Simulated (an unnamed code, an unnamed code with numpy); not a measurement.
# Electron–phonon renormalisation of the gap of MgO (Periclase), part 3 of 5

How does the gap of MgO (Periclase) change when the atoms vibrate? The cell was relaxed beforehand at this level; its volume lies 0.2 % under that of the starting entry.

unnamed code; DFT PBEsol, scalar-relativistic, plane waves, PAW.

So far, gap on the ground-state mesh (eV): step 2 (tight relaxation) 4.62; step 3 (effective masses) 4.62. Also highest frequency on the path or at a solved wavevector (cm⁻¹): step 5 (phonons, q mesh 3×3×3) 691.

The database entry behind the starting cell differs from later determinations by our own check (about 0.1 % long), so it need not match the best structure at ambient conditions.

**6. The crystal at rest, 54 atoms**

The undisplaced cell with the same mesh and settings, so that errors cancel in the differences.

System of this step: MgO (Periclase). The cell holds 54 atoms: 27 Mg and 27 O. Cell: a = 8.940 Å, b = 8.940 Å, c = 8.940 Å, α = 60.0°, β = 60.0°, γ = 60.0°. It derives from MgO, repeated 3×3×3.

Contents of input.yaml:

```yaml
crystal:
  lattice:
    - [0.0, 6.3212972088, 6.3212972088]
    - [6.3212972088, 0.0, 6.3212972088]
    - [6.3212972088, 6.3212972088, 0.0]
  atoms:
    - { symbol: Mg, position: [0.0, 0.0, 0.0] }
    - { symbol: Mg, position: [0.3333333333, 0.0, 0.0] }
    - { symbol: Mg, position: [0.6666666667, 0.0, 0.0] }
    - { symbol: Mg, position: [0.0, 0.3333333333, 0.0] }
    - { symbol: Mg, position: [0.3333333333, 0.3333333333, 0.0] }
    - { symbol: Mg, position: [0.6666666667, 0.3333333333, 0.0] }
    - { symbol: Mg, position: [0.0, 0.6666666667, 0.0] }
    - { symbol: Mg, position: [0.3333333333, 0.6666666667, 0.0] }
    - { symbol: Mg, position: [0.6666666667, 0.6666666667, 0.0] }
    - { symbol: Mg, position: [0.0, 0.0, 0.3333333333] }
    - { symbol: Mg, position: [0.3333333333, 0.0, 0.3333333333] }
    - { symbol: Mg, position: [0.6666666667, 0.0, 0.3333333333] }
    - { symbol: Mg, position: [0.0, 0.3333333333, 0.3333333333] }
    - { symbol: Mg, position: [0.3333333333, 0.3333333333, 0.3333333333] }
    - { symbol: Mg, position: [0.6666666667, 0.3333333333, 0.3333333333] }
    - { symbol: Mg, position: [0.0, 0.6666666667, 0.3333333333] }
    - { symbol: Mg, position: [0.3333333333, 0.6666666667, 0.3333333333] }
    - { symbol: Mg, position: [0.6666666667, 0.6666666667, 0.3333333333] }
    - { symbol: Mg, position: [0.0, 0.0, 0.6666666667] }
    - { symbol: Mg, position: [0.3333333333, 0.0, 0.6666666667] }
    - { symbol: Mg, position: [0.6666666667, 0.0, 0.6666666667] }
    - { symbol: Mg, position: [0.0, 0.3333333333, 0.6666666667] }
    - { symbol: Mg, position: [0.3333333333, 0.3333333333, 0.6666666667] }
    - { symbol: Mg, position: [0.6666666667, 0.3333333333, 0.6666666667] }
    - { symbol: Mg, position: [0.0, 0.6666666667, 0.6666666667] }
    - { symbol: Mg, position: [0.3333333333, 0.6666666667, 0.6666666667] }
    - { symbol: Mg, position: [0.6666666667, 0.6666666667, 0.6666666667] }
    - { symbol: O, position: [0.1666666667, 0.1666666667, 0.1666666667] }
    - { symbol: O, position: [0.5, 0.1666666667, 0.1666666667] }
    - { symbol: O, position: [0.8333333333, 0.1666666667, 0.1666666667] }
    - { symbol: O, position: [0.1666666667, 0.5, 0.1666666667] }
    - { symbol: O, position: [0.5, 0.5, 0.1666666667] }
    - { symbol: O, position: [0.8333333333, 0.5, 0.1666666667] }
    - { symbol: O, position: [0.1666666667, 0.8333333333, 0.1666666667] }
    - { symbol: O, position: [0.5, 0.8333333333, 0.1666666667] }
    - { symbol: O, position: [0.8333333333, 0.8333333333, 0.1666666667] }
    - { symbol: O, position: [0.1666666667, 0.1666666667, 0.5] }
    - { symbol: O, position: [0.5, 0.1666666667, 0.5] }
    - { symbol: O, position: [0.8333333333, 0.1666666667, 0.5] }
    - { symbol: O, position: [0.1666666667, 0.5, 0.5] }
    - { symbol: O, position: [0.5, 0.5, 0.5] }
    - { symbol: O, position: [0.8333333333, 0.5, 0.5] }
    - { symbol: O, position: [0.1666666667, 0.8333333333, 0.5] }
    - { symbol: O, position: [0.5, 0.8333333333, 0.5] }
    - { symbol: O, position: [0.8333333333, 0.8333333333, 0.5] }
    - { symbol: O, position: [0.1666666667, 0.1666666667, 0.8333333333] }
    - { symbol: O, position: [0.5, 0.1666666667, 0.8333333333] }
    - { symbol: O, position: [0.8333333333, 0.1666666667, 0.8333333333] }
    - { symbol: O, position: [0.1666666667, 0.5, 0.8333333333] }
    - { symbol: O, position: [0.5, 0.5, 0.8333333333] }
    - { symbol: O, position: [0.8333333333, 0.5, 0.8333333333] }
    - { symbol: O, position: [0.1666666667, 0.8333333333, 0.8333333333] }
    - { symbol: O, position: [0.5, 0.8333333333, 0.8333333333] }
    - { symbol: O, position: [0.8333333333, 0.8333333333, 0.8333333333] }
kpoints:
  mp_grid: { grid: [2, 2, 2] }
hamiltonian:
  xc: pbesol
scf:
  occupations: { method: gaussian, width: 0.01 }
  n_extra_bands: 13
output:
  stress: true
  eigenvalues: true
  eigenstates: { kpoints: [[0.0, 0.0, 0.0], [0.0, 0.0, 0.0]] }
```

Launch:

```bash
$ dft run input.yaml --threads 16 --pin off --max-ram 61440MiB --backend cuda --events-out ev --progress --plain --runs-dir out
```

Numbers of over 12 decimals in the logs are rounded to 6 here.

Log:

```text
[...]
Crystal: 54 atoms, lattice volume = 505.183 Å³
Basis set: ecut = 420 eV, 9841 PW (Γ)
Bands: 229, of which v1, the nominal top of the filled ones, is band 216 counted from 1 (215 counted from 0)
Symmetry: 1296 space group operations
[...]
k-points: 3 of 8
[...]
SCF iter   1: F=—  HF=-66848.772682 eV  |F-HF|=—  |Δ(HF+E_count)|=         —  Δρ=1.46e-2  dr2=8.50e-1  ethr=1.77e-3  ⟨swp⟩=6.3  Hψ=2775  notcnv=0  defer=4
[...]
SCF iter   7: F=-66848.517904 eV  HF=-66848.517904 eV  |F-HF|=1.28e-9  |Δ(HF+E_count)|=   1.80e-7  Δρ=1.42e-6  dr2=3.98e-9  ethr=2.31e-11  ⟨swp⟩=3.3  Hψ=1997  notcnv=0
SCF 1 converged in 7 iterations: F = -66848.517904 eV  dr2 = 3.98e-9
[...]
SCF converged after 7 iterations
Free energy (F): -66848.517904 eV
[...]
Internal energy: -66848.517904 eV  (E = F + TS)
E sigma→0 (E₀):  -66848.517904 eV
Fermi energy:    10.304989 eV
[...]
```

It took 1.7 s on 1 × NVIDIA GB200 with 16 threads of Arm Neoverse V2, shared host; peak memory 1.2 GiB.

This step gave:

- free energy: -66848.5179 eV
- pressure: -0.01920 GPa
- energy per atom: -1237.9355 eV

From the run's Fermi level; bands 1 to 216 are filled. Levels at the listed points:

| k1 | k2 | k3 | band 214 (eV) | band 215 (eV) | band 216 (eV) | band 217 (eV) | band 218 (eV) | band 219 (eV) |
| --- | --- | --- | --- | --- | --- | --- | --- | --- |
| 0 | 0 | 0 | -2.309 | -2.309 | -2.309 | 2.309 | 5.225 | 5.225 |
| 0 | 0 | 0 | -2.309 | -2.309 | -2.309 | 2.309 | 5.225 | 5.225 |

The run ends at a pressure of -0.02 GPa.

**7. Thermal line, sign 1**

All modes are displaced at once by their r.m.s. amplitudes at 0 K with random signs.

Contents of input.yaml:

```yaml
crystal:
  lattice:
    - [0.0, 6.3212972088, 6.3212972088]
    - [6.3212972088, 0.0, 6.3212972088]
    - [6.3212972088, 6.3212972088, 0.0]
  atoms:
    - { symbol: Mg, position: [-0.0042271862, 0.0174159037, -0.0108044182] }
    - { symbol: Mg, position: [0.3421858209, -0.003229529, 0.0075327564] }
    - { symbol: Mg, position: [0.6734751619, -0.0069616708, 0.0081363219] }
    - { symbol: Mg, position: [-0.0035408897, 0.3343696319, -0.0017112735] }
    - { symbol: Mg, position: [0.3369567727, 0.3286314901, 0.005232875] }
    - { symbol: Mg, position: [0.6720495363, 0.3288499722, -0.0090414198] }
    - { symbol: Mg, position: [0.0018185408, 0.6611121355, -4.38651e-05] }
    - { symbol: Mg, position: [0.3309302767, 0.6696772023, -0.0063704569] }
    - { symbol: Mg, position: [0.6544688479, 0.6658801245, -0.0079143231] }
    - { symbol: Mg, position: [-0.0030052512, -0.0006059491, 0.3290764091] }
    - { symbol: Mg, position: [0.34090216, -0.0070428927, 0.3370036646] }
    - { symbol: Mg, position: [0.6724914894, 0.0048430991, 0.3335098826] }
    - { symbol: Mg, position: [-0.0012290094, 0.3301366795, 0.335107084] }
    - { symbol: Mg, position: [0.3383123918, 0.3335366142, 0.3272895363] }
    - { symbol: Mg, position: [0.6590959804, 0.3335169868, 0.3448591288] }
    - { symbol: Mg, position: [0.0019907824, 0.666206394, 0.3345330538] }
    - { symbol: Mg, position: [0.3284605289, 0.6620597229, 0.3434663634] }
    - { symbol: Mg, position: [0.6703868058, 0.6666376179, 0.3323134896] }
    - { symbol: Mg, position: [0.0043839591, 0.006097677, 0.6610445286] }
    - { symbol: Mg, position: [0.3320081705, -0.0040482639, 0.6721528885] }
    - { symbol: Mg, position: [0.664700531, 0.0029576073, 0.6535886413] }
    - { symbol: Mg, position: [-0.0003320377, 0.3357039157, 0.660034993] }
    - { symbol: Mg, position: [0.3343550183, 0.3304939143, 0.6761166641] }
    - { symbol: Mg, position: [0.6625386304, 0.3416819317, 0.6603371051] }
    - { symbol: Mg, position: [0.0039355529, 0.6726029506, 0.6619933183] }
    - { symbol: Mg, position: [0.3251677522, 0.6738416222, 0.6694070233] }
    - { symbol: Mg, position: [0.6801439552, 0.6586001914, 0.6516800014] }
    - { symbol: O, position: [0.1759416241, 0.1549923442, 0.1756698725] }
    - { symbol: O, position: [0.5048878198, 0.1617050453, 0.1715118436] }
    - { symbol: O, position: [0.8359694507, 0.1666227343, 0.1622022962] }
    - { symbol: O, position: [0.1703606172, 0.4931330217, 0.181442942] }
    - { symbol: O, position: [0.4975071676, 0.5026219601, 0.1699554997] }
    - { symbol: O, position: [0.8216677735, 0.4906169253, 0.1804000019] }
    - { symbol: O, position: [0.1600710989, 0.8334484588, 0.1648071121] }
    - { symbol: O, position: [0.4913379279, 0.8339468227, 0.1648136985] }
    - { symbol: O, position: [0.8317848213, 0.8271048951, 0.1669993227] }
    - { symbol: O, position: [0.1652055045, 0.1712322234, 0.4955331674] }
    - { symbol: O, position: [0.5059684968, 0.1698196982, 0.5016800031] }
    - { symbol: O, position: [0.8377342418, 0.1528769374, 0.5056928992] }
    - { symbol: O, position: [0.1662178512, 0.502243558, 0.4988995433] }
    - { symbol: O, position: [0.4910827308, 0.5106171015, 0.4993357894] }
    - { symbol: O, position: [0.8389339203, 0.512950743, 0.4980917921] }
    - { symbol: O, position: [0.176640442, 0.8272404349, 0.5039371305] }
    - { symbol: O, position: [0.5049851019, 0.8324970529, 0.4993183405] }
    - { symbol: O, position: [0.8390065944, 0.8270253688, 0.5001947217] }
    - { symbol: O, position: [0.1618770281, 0.1666485528, 0.8385635555] }
    - { symbol: O, position: [0.5036008687, 0.1705974136, 0.8300108705] }
    - { symbol: O, position: [0.8211337032, 0.1679473417, 0.8457484406] }
    - { symbol: O, position: [0.1578212827, 0.5018795976, 0.8320425056] }
    - { symbol: O, position: [0.4931694982, 0.5051828508, 0.8401534961] }
    - { symbol: O, position: [0.8217533464, 0.5081952461, 0.8319556939] }
    - { symbol: O, position: [0.1639727041, 0.8332192923, 0.8237710804] }
    - { symbol: O, position: [0.4931559735, 0.8386048334, 0.8345766853] }
    - { symbol: O, position: [0.8402230107, 0.8325251238, 0.8304996222] }
kpoints:
  mp_grid: { grid: [2, 2, 2] }
hamiltonian:
  xc: pbesol
scf:
  occupations: { method: gaussian, width: 0.01 }
  n_extra_bands: 13
output:
  stress: true
  eigenvalues: true
  eigenstates: { kpoints: [[0.0, 0.0, 0.0], [0.0, 0.0, 0.0]] }
```

Log:

```text
[...]
Crystal: 54 atoms, lattice volume = 505.183 Å³
Basis set: ecut = 420 eV, 9841 PW (Γ)
Bands: 229, of which v1, the nominal top of the filled ones, is band 216 counted from 1 (215 counted from 0)
Symmetry: 1 space group operations
[...]
k-points: 8
[...]
SCF iter   1: F=—  HF=-66846.798686 eV  |F-HF|=—  |Δ(HF+E_count)|=         —  Δρ=1.47e-2  dr2=8.58e-1  ethr=1.77e-3  ⟨swp⟩=6.0  Hψ=7978  notcnv=0
[...]
SCF iter   8: F=-66846.543291 eV  HF=-66846.543291 eV  |F-HF|=1.62e-8  |Δ(HF+E_count)|=   1.51e-9  Δρ=2.28e-6  dr2=2.42e-8  ethr=2.31e-11  ⟨swp⟩=4.1  Hψ=6131  notcnv=0
SCF 1 converged in 8 iterations: F = -66846.543291 eV  dr2 = 2.42e-8
[...]
SCF converged after 8 iterations
Free energy (F): -66846.543291 eV
[...]
Internal energy: -66846.543291 eV  (E = F + TS)
E sigma→0 (E₀):  -66846.543291 eV
Fermi energy:    10.325005 eV
[...]
```

Elapsed: 1.9 s, on 1 × NVIDIA GB200 with 16 threads; peak memory 1.3 GiB.

Numbers from this step:

| Item | Value |
| --- | --- |
| free energy | -66846.5433 eV |
| pressure | 1.576 GPa |
| energy per atom | -1237.8989 eV |

From the run's Fermi level; bands 1 to 216 are filled. Levels at the listed points:

| k1 | k2 | k3 | band 214 (eV) | band 215 (eV) | band 216 (eV) | band 217 (eV) | band 218 (eV) | band 219 (eV) |
| --- | --- | --- | --- | --- | --- | --- | --- | --- |
| 0 | 0 | 0 | -2.269 | -2.259 | -2.217 | 2.217 | 4.843 | 4.903 |
| 0 | 0 | 0 | -2.269 | -2.259 | -2.217 | 2.217 | 4.843 | 4.903 |

The run ends at a pressure of 1.58 GPa.

**8. Thermal line, sign -1**

The mirror configuration, which cancels the odd orders.

Contents of input.yaml:

```yaml
crystal:
  lattice:
    - [0.0, 6.3212972088, 6.3212972088]
    - [6.3212972088, 0.0, 6.3212972088]
    - [6.3212972088, 6.3212972088, 0.0]
  atoms:
    - { symbol: Mg, position: [0.0042271862, -0.0174159037, 0.0108044182] }
    - { symbol: Mg, position: [0.3244808457, 0.003229529, -0.0075327564] }
    - { symbol: Mg, position: [0.6598581714, 0.0069616708, -0.0081363219] }
    - { symbol: Mg, position: [0.0035408897, 0.3322970348, 0.0017112735] }
    - { symbol: Mg, position: [0.3297098939, 0.3380351766, -0.005232875] }
    - { symbol: Mg, position: [0.661283797, 0.3378166944, 0.0090414198] }
    - { symbol: Mg, position: [-0.0018185408, 0.6722211978, 4.38651e-05] }
    - { symbol: Mg, position: [0.33573639, 0.663656131, 0.0063704569] }
    - { symbol: Mg, position: [0.6788644854, 0.6674532089, 0.0079143231] }
    - { symbol: Mg, position: [0.0030052512, 0.0006059491, 0.3375902576] }
    - { symbol: Mg, position: [0.3257645067, 0.0070428927, 0.329663002] }
    - { symbol: Mg, position: [0.6608418439, -0.0048430991, 0.3331567841] }
    - { symbol: Mg, position: [0.0012290094, 0.3365299872, 0.3315595826] }
    - { symbol: Mg, position: [0.3283542748, 0.3331300525, 0.3393771303] }
    - { symbol: Mg, position: [0.6742373529, 0.3331496799, 0.3218075379] }
    - { symbol: Mg, position: [-0.0019907824, 0.6671269393, 0.3321336128] }
    - { symbol: Mg, position: [0.3382061378, 0.6712736104, 0.3232003032] }
    - { symbol: Mg, position: [0.6629465275, 0.6666957154, 0.334353177] }
    - { symbol: Mg, position: [-0.0043839591, -0.006097677, 0.6722888047] }
    - { symbol: Mg, position: [0.3346584962, 0.0040482639, 0.6611804448] }
    - { symbol: Mg, position: [0.6686328023, -0.0029576073, 0.679744692] }
    - { symbol: Mg, position: [0.0003320377, 0.330962751, 0.6732983403] }
    - { symbol: Mg, position: [0.3323116483, 0.3361727524, 0.6572166692] }
    - { symbol: Mg, position: [0.6707947029, 0.324984735, 0.6729962282] }
    - { symbol: Mg, position: [-0.0039355529, 0.6607303827, 0.671340015] }
    - { symbol: Mg, position: [0.3414989145, 0.6594917111, 0.66392631] }
    - { symbol: Mg, position: [0.6531893781, 0.6747331419, 0.6816533319] }
    - { symbol: O, position: [0.1573917093, 0.1783409891, 0.1576634609] }
    - { symbol: O, position: [0.4951121802, 0.171628288, 0.1618214898] }
    - { symbol: O, position: [0.8306972159, 0.1667105991, 0.1711310371] }
    - { symbol: O, position: [0.1629727162, 0.5068669783, 0.1518903913] }
    - { symbol: O, position: [0.5024928324, 0.4973780399, 0.1633778337] }
    - { symbol: O, position: [0.8449988931, 0.5093830747, 0.1529333315] }
    - { symbol: O, position: [0.1732622344, 0.8332182079, 0.1685262212] }
    - { symbol: O, position: [0.5086620721, 0.832719844, 0.1685196348] }
    - { symbol: O, position: [0.8348818454, 0.8395617716, 0.1663340106] }
    - { symbol: O, position: [0.1681278288, 0.1621011099, 0.5044668326] }
    - { symbol: O, position: [0.4940315032, 0.1635136352, 0.4983199969] }
    - { symbol: O, position: [0.8289324249, 0.1804563959, 0.4943071008] }
    - { symbol: O, position: [0.1671154822, 0.497756442, 0.5011004567] }
    - { symbol: O, position: [0.5089172692, 0.4893828985, 0.5006642106] }
    - { symbol: O, position: [0.8277327463, 0.487049257, 0.5019082079] }
    - { symbol: O, position: [0.1566928914, 0.8394262317, 0.4960628695] }
    - { symbol: O, position: [0.4950148981, 0.8341696138, 0.5006816595] }
    - { symbol: O, position: [0.8276600723, 0.8396412978, 0.4998052783] }
    - { symbol: O, position: [0.1714563052, 0.1666847805, 0.8281031112] }
    - { symbol: O, position: [0.4963991313, 0.1627359197, 0.8366557962] }
    - { symbol: O, position: [0.8455329635, 0.1653859916, 0.820918226] }
    - { symbol: O, position: [0.1755120507, 0.4981204024, 0.8346241611] }
    - { symbol: O, position: [0.5068305018, 0.4948171492, 0.8265131705] }
    - { symbol: O, position: [0.8449133202, 0.4918047539, 0.8347109728] }
    - { symbol: O, position: [0.1693606292, 0.8334473744, 0.8428955862] }
    - { symbol: O, position: [0.5068440265, 0.8280618333, 0.8320899814] }
    - { symbol: O, position: [0.826443656, 0.8341415428, 0.8361670444] }
kpoints:
  mp_grid: { grid: [2, 2, 2] }
hamiltonian:
  xc: pbesol
scf:
  occupations: { method: gaussian, width: 0.01 }
  n_extra_bands: 13
output:
  stress: true
  eigenvalues: true
  eigenstates: { kpoints: [[0.0, 0.0, 0.0], [0.0, 0.0, 0.0]] }
```

Log:

```text
[...]
Crystal: 54 atoms, lattice volume = 505.183 Å³
Basis set: ecut = 420 eV, 9841 PW (Γ)
Bands: 229, of which v1, the nominal top of the filled ones, is band 216 counted from 1 (215 counted from 0)
Symmetry: 1 space group operations
[...]
k-points: 8
[...]
SCF iter   1: F=—  HF=-66846.814274 eV  |F-HF|=—  |Δ(HF+E_count)|=         —  Δρ=1.47e-2  dr2=8.57e-1  ethr=1.77e-3  ⟨swp⟩=6.0  Hψ=7826  notcnv=0
[...]
SCF iter   8: F=-66846.558841 eV  HF=-66846.558841 eV  |F-HF|=1.03e-8  |Δ(HF+E_count)|=   6.72e-9  Δρ=1.85e-6  dr2=1.59e-8  ethr=2.31e-11  ⟨swp⟩=8.6  Hψ=7260  notcnv=0
SCF 1 converged in 8 iterations: F = -66846.558841 eV  dr2 = 1.59e-8
[...]
SCF converged after 8 iterations
Free energy (F): -66846.558841 eV
[...]
Internal energy: -66846.558841 eV  (E = F + TS)
E sigma→0 (E₀):  -66846.558841 eV
Fermi energy:    10.330920 eV
[...]
```

Wall time 1.9 s (1 × NVIDIA GB200 with 16 threads); peak memory 1.3 GiB.

This step gave:

```yaml
free_energy: -66846.5588 eV
pressure: 1.566 GPa
energy_per_atom: -1237.8992 eV
```

From the run's Fermi level; bands 1 to 216 are filled. Levels at the listed points:

| k1 | k2 | k3 | band 214 (eV) | band 215 (eV) | band 216 (eV) | band 217 (eV) | band 218 (eV) | band 219 (eV) |
| --- | --- | --- | --- | --- | --- | --- | --- | --- |
| 0 | 0 | 0 | -2.272 | -2.229 | -2.219 | 2.219 | 4.888 | 4.987 |
| 0 | 0 | 0 | -2.272 | -2.229 | -2.219 | 2.219 | 4.888 | 4.987 |

The run ends at a pressure of 1.57 GPa.

**9. The gap's renormalisation, supercell 3×3×3**

Each thermal configuration displaces all atoms of the supercell along all modes at once, with r.m.s. amplitudes and random signs, and is paired with its mirror image. A pair's edges are averaged and taken against the cell at rest. The pairs give the spread. Only the first pair of displaced runs is shown.

This step: DFT PBEsol, scalar-relativistic, plane waves, PAW (unnamed code with numpy post-processing).

Numbers from this step:

```yaml
gap_at_rest: 4.619 eV
modes_left_out: 0
atoms: 54
zero_point_renormalisation: -158.7 meV
froehlich_term_left_out: -374.5 meV at 0 K: isotropic Froehlich term of the waves longer than the supercell, not in the shifts above
```

Fixed cell; edges from the mean electrostatic potential; means over the degenerate sets; no Froehlich term for waves longer than the supercell. Renormalisation, by row:

| T (K) | pairs of lines | gap shift (meV) | standard error (meV) | valence edge (meV) | conduction edge (meV) | potential energy (meV/atom) | harmonic value (meV/atom) | pressure change (GPa) |
| --- | --- | --- | --- | --- | --- | --- | --- | --- |
| 0 | 4 | -158.7 | 5.6 | 90.9 | -67.8 | 36.29 | 35.73 | 1.53 |
| 300 | 4 | -194 | 6.7 | 107 | -87 | 50.28 | 49.19 | 2.13 |
| 600 | 4 | -299.3 | 9.8 | 160.5 | -138.8 | 85.1 | 81.99 | 3.61 |

Electron-phonon part at fixed cell. The gap by temperature:

| temperature (K) | gap (eV) |
| --- | --- |
| 0 | 4.46 |
| 300 | 4.42 |
| 600 | 4.32 |

**10. Phonons, q mesh 4×4×4**

This step: DFT PBEsol, scalar-relativistic, plane waves, PAW (unnamed code).

System of this step: MgO (Periclase). It takes space group Fm-3m (No. 225, cubic). The conventional cell has a = 4.214 Å, b = 4.214 Å, c = 4.214 Å, α = 90.00°, β = 90.00°, γ = 90.00°. Mg has 6 O at 2.11 Å nearest. O has 6 Mg at 2.11 Å nearest. Farther neighbours and most contacts between anions are not listed.

Contents of input.yaml:

```yaml
crystal:
  lattice:
    - [0.0, 2.1070990696, 2.1070990696]
    - [2.1070990696, 0.0, 2.1070990696]
    - [2.1070990696, 2.1070990696, 0.0]
  atoms:
    - { symbol: Mg, position: [0.0, 0.0, 0.0] }
    - { symbol: O, position: [0.5, 0.5, 0.5] }
kpoints:
  mp_grid: { grid: [12, 12, 12] }
hamiltonian:
  xc: pbesol
scf:
  occupations: { method: fixed }
output:
  eigenvalues: true
phonons:
  method: dfpt
  qmesh: [4, 4, 4]
  temperatures: { t_max: 1000, t_step: 50 }
  qpath:
    path:
      - [[0.0, 0.0, 0.0], [0.5, 0.0, 0.5], [0.5, 0.25, 0.75], [0.375, 0.375, 0.75], [0.0, 0.0, 0.0], [0.5, 0.5, 0.5], [0.625, 0.25, 0.625], [0.5, 0.25, 0.75], [0.5, 0.5, 0.5], [0.375, 0.375, 0.75]]
      - [[0.625, 0.25, 0.625], [0.5, 0.0, 0.5]]
    npoints: 10
```

Log:

```text
[...]
Crystal: 2 atoms, lattice volume = 18.710 Å³
Basis set: ecut = 420 eV, 339 PW (Γ), exchange–correlation on 40×40×40 points (8 copies of the dense FFT grid, shifted against one another)
Bands: 12, of which v1, the nominal top of the filled ones, is band 8 counted from 1 (7 counted from 0)
Symmetry: 48 space group operations
k-points: 72 of 1728
[...]
optical modes at Γ + LO–TO along q̂ = [0.0000, 1.0000, 0.0000]:
      ω (cm⁻¹)  modes    IR ((D/Å)²/amu)
        387.51      2            18.7551
        692.47      1             9.3776
  optical modes at Γ + LO–TO along q̂ = [0.0000, 0.0000, 1.0000]:
      ω (cm⁻¹)  modes    IR ((D/Å)²/amu)
        387.51      2            18.7551
        692.47      1             9.3776
--- Phonons (arbitrary-q DFPT): 8 irreducible q on the 4×4×4 mesh ---
[...]
interpolated dispersion: 103 rows × 6 modes
[...]
[key lines of the parts left out:]
SCF converged after 8 iterations
Free energy (F): -2475.871486 eV
Fermi energy:    7.994745 eV
```

Wall time 3.9 s (1 × NVIDIA GB200 with 16 threads); peak memory 1.2 GiB; 17 s of CPU time.

(Part 3 of 5 ends here.)

[Launcher and loader lines and one remark on files are left out of these logs.]

[Logs are printed without paths, hosts, clocks, repeated set-up lines and the standing remarks that a program may print on its own settings, such as how far it seeks lower states.]

[Hosts, paths, dates, database ids (printed as entryN), source tags and the programs' standing remarks are cut or masked in the printed files.]
